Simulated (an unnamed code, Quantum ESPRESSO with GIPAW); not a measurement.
# 1H and 23Na NMR of NaOH, calculated, part 2 of 2

The task is to compute NMR shifts of NaOH site by site and to simulate its spectra.

Quantum ESPRESSO with GIPAW; PBEsol.

So far. Step 3 (Magnetic response): An axis of order three or more runs through Na, O and H, so two principal values coincide and the skew is ±1. In this run the largest span is that of O (site symmetry 4mm), with principal values 261.4, 261.4 and 292.5 ppm. On O the most shielded direction lies along its short bond to H: a field along the bond can't mix the bonding orbital with those across it, so the paramagnetic term is smallest there. On H the most shielded direction lies along its short bond to O.

## Step 4: Field gradients

Level of this step: DFT, PBEsol, plane-wave PAW, default files, scalar-relativistic, field gradients (unnamed code).

2H, 23Na and 17O have a quadrupole moment, which couples to the field gradient and broadens the lines. The gradient is a property of the ground-state density and needs no response; it is taken from a second code that counts the whole PAW charge. C_Q = eQV_zz/h, with Q = 0.00285783 barn for 2H, 0.104 barn for 23Na, -0.02558 barn for 17O.

This step: DFT, PBEsol, plane-wave PAW, default files (PAW set soft_2), scalar-relativistic, field gradients (unnamed code), on the same atoms.

Input file input.yaml:

```yaml
crystal:
  lattice:
    - [4.4103467162, 0.0, 0.0]
    - [0.0, 4.4103467162, 0.0]
    - [0.0, 0.0, 3.2153927082]
  atoms:
    - { symbol: Na, position: [0.5, 0.5, 0.0] }
    - { symbol: Na, position: [0.0, 0.0, 0.0] }
    - { symbol: O, position: [0.5, 0.0, 0.7662901638] }
    - { symbol: O, position: [0.0, 0.5, 0.2337098362] }
    - { symbol: H, position: [0.5, 0.0, 0.462675725] }
    - { symbol: H, position: [0.0, 0.5, 0.537324275] }
kpoints:
  mp_grid: { grid: [5, 5, 7] }
scf:
  occupations: { method: fixed }
hamiltonian:
  xc: pbesol
output:
  forces: false
  stress: false
  efg:
    quadrupole_moments_barn: { Na: 0.104, O: -0.02558, H: 0.00285783 }
```

Run with:

```bash
$ dft run input.yaml --threads 4 --pin off --max-ram 8192MiB --backend cpu --events-out ev --progress --plain --runs-dir out
```

The program printed:

```text
[... set-up, SCF cycles and energies left out ...]
--- PAW observables at the nuclei: V_zz in 10²¹ V/m², potentials from the cell's mean, atoms counted from 1 ---
  atom   1  Na V_zz =    +2.114716   η = 0.0000   by run symmetry: allowed   C_q = +5.3179 MHz
  atom   2  Na V_zz =    +2.114716   η = 0.0000   by run symmetry: allowed   C_q = +5.3179 MHz
  atom   3  O  V_zz =   +13.589180   η = 0.0000   by run symmetry: allowed   C_q = -8.4052 MHz
  atom   4  O  V_zz =   +13.589180   η = 0.0000   by run symmetry: allowed   C_q = -8.4052 MHz
  atom   5  H  V_zz =    +4.256136   η = 0.0000   by run symmetry: allowed   C_q = +0.2941 MHz
  atom   6  H  V_zz =    +4.256136   η = 0.0000   by run symmetry: allowed   C_q = +0.2941 MHz
[the lines on potentials at the nuclei are left out]
```

It took 0.63 s on 4 threads of AMD EPYC 7R43, shared host; peak memory 0.36 GiB; 1.7 s of CPU time.

gipaw.x (job efg) gives them too; on PAW files it lacks the augmentation charge of neighbouring atoms. V_zz in 10²¹ V/m²:

```tsv
site	unnamed code	gipaw.x	η_Q, first	η_Q, second
Na	2.115	2.124	0.00	0.00
O	13.589	13.005	0.00	0.00
H	4.256	5.289	0.00	0.00
```

Among gradients over 0.05 the ratio is farthest from one on H, by 24 %; the first column is used below.

Among nuclei of half-integer spin the second-order effect is largest for 17O on O (spin 5/2, C_Q -8.41 MHz): at 9.4 T it moves the centre of gravity of the MAS line by -144 ppm from δ_iso, and by a quarter of that at twice the field, by δ_Q = −(3/40)(C_Q/ν0)²(1 + η²/3)[I(I+1) − 3/4]/[I²(2I−1)²] × 10⁶ ppm with ν0 = 54.3 MHz.

## Step 5: Sites, surroundings and shifts

A shielding is counted from the bare nucleus and a shift from a reference compound, with the opposite sign. A fitted line does better than one reference, as its slope takes up part of the functional's error. For ¹H and ⁷Li, with little paramagnetic shielding, slope and scatter come mostly from geometry, vibration and the shape term.

Reference lines, from the same functional and files: 1H: δ = (29.97 − σ) / 1.233, zero at TMS, fitted to 10 measured values, from Ca(BH4)2, Ca(OH)2, CsH2PO4, LiBH4, LiH, MgH2, NaH and NH4H2PO4, with a scatter of 0.56 ppm r.m.s. (this compound left out), with σ taken with the shape term of a sphere (7.6 ppm here). Kinds of site that fitted badly were split off after the misses were seen, so the scatter is that of the points kept.

Covalently bonded atoms count as neighbours within 1.18 times the sum of their radii. Otherwise a cation's neighbours lie within 1.2 times its shortest bond (1.3 for large cations, each anion's radius taken off where they differ), and an anion's are the cations that count it.

```tsv
site	atom no.	atoms in cell	surroundings	bonds (Å)	δ_iso (ppm)	C_Q (MHz)	η_Q
Na	1	2	NaO4	2.330	-	5.32	0.00
O	3	2	hydroxyl; 5 neighbours	0.98 to 2.33	-	-8.41	0.00
H	5	2	bound to O, H bond to O at 2.24 Å	0.976	-1.07	0.294	0.00
```

Simulated spectrum, 1H MAS at 30 kHz, 9.4 T (400.2 MHz), lines broadened by 0.5 ppm; rigid lattice, with dipolar and J couplings left out: a single narrow line at -1.07 ppm.

Simulated spectrum: 23Na fast MAS, 7.05 T (79.4 MHz), central transition to second order, lines broadened by 3.4 ppm; the axis counts ppm from the isotropic position of Na, as −Δσ; rigid lattice, with dipolar and J couplings and satellite transitions left out.

offset (ppm), intensity and a bar:
```
    -16.7       0.00 
    -25.6       0.00 
    -34.5       0.02 #
    -41.3       1.00 ##############################
    -43.4       0.75 #######################
    -51.6       0.39 ############
    -60.5       0.30 #########
    -69.4       0.26 ########
    -77.6       0.24 #######
    -86.5       0.22 #######
    -95.4       0.21 ######
   -103.6       0.21 ######
   -112.5       0.20 ######
   -121.4       0.20 ######
   -130.2       0.21 ######
   -138.5       0.22 ######
   -147.3       0.23 #######
   -156.2       0.27 ########
   -164.4       0.33 ##########
   -173.3       0.73 ######################
   -174.0       0.75 ######################
   -182.2       0.05 #
   -190.4       0.04 #
   -199.3       0.04 #
   -208.2       0.03 #
   -217.1       0.03 #
   -225.3       0.03 #
   -234.2       0.03 #
   -243.1       0.03 #
   -251.3       0.03 #
   -260.2       0.03 #
   -269.1       0.03 #
   -277.3       0.03 #
   -286.2       0.00 
   -295.1       0.00 
   -303.3       0.00
```

Most prominent maxima (ppm: height): -41.3: 1.00, -174.0: 0.75.

## Step 6: Summary of results

| Item | Value |
| --- | --- |
| 1H shift | -1.07 ppm |
| 2H size of C_Q | 0.294 MHz |
| 23Na shielding without shape term | 506.1 ppm |
| 23Na size of C_Q | 5.32 MHz |
| 17O shielding without shape term | 271.7 ppm |
| 17O size of C_Q | 8.41 MHz |

What this shows: 1H has one site (bound to O, H bond to O at 2.24 Å), with isotropic shift -1.07 ppm. No sound run at another cutoff or mesh is at hand, so convergence rests on the f-sum rule and on experience with these files. Hydrogen's values are less sure: spans of ¹H carry errors of some ppm on PAW files, the bulk susceptibility matters on its narrow scale, and it is treated as a fixed classical nucleus at 0 K. In PBE checks against another PAW code, field gradients made this way came out 2 to 6 % larger on O (three silicas and corundum) and 10 % smaller on Al (corundum alone). This build of gipaw.x prints that it is not audited and that its numbers are no references by themselves. It also reports spline_ps as false although the input sets it; why was not traced.

[Banner, clock, file and message-heading lines were taken out of the pw.x and gipaw.x logs.]

[Logs are printed without paths, hosts, clocks, repeated set-up lines and the standing remarks that a program may print on its own settings, such as how far it seeks lower states.]

[Hosts, paths, dates, database ids (printed as entryN), source tags and the programs' standing remarks are cut or masked in the printed files.]

[Where no reference line passes its bar on scatter, no shift is given, so a measured shift of this compound may stand uncompared.]

[This study's Quantum ESPRESSO runs used a patched development version (8.0dev).]
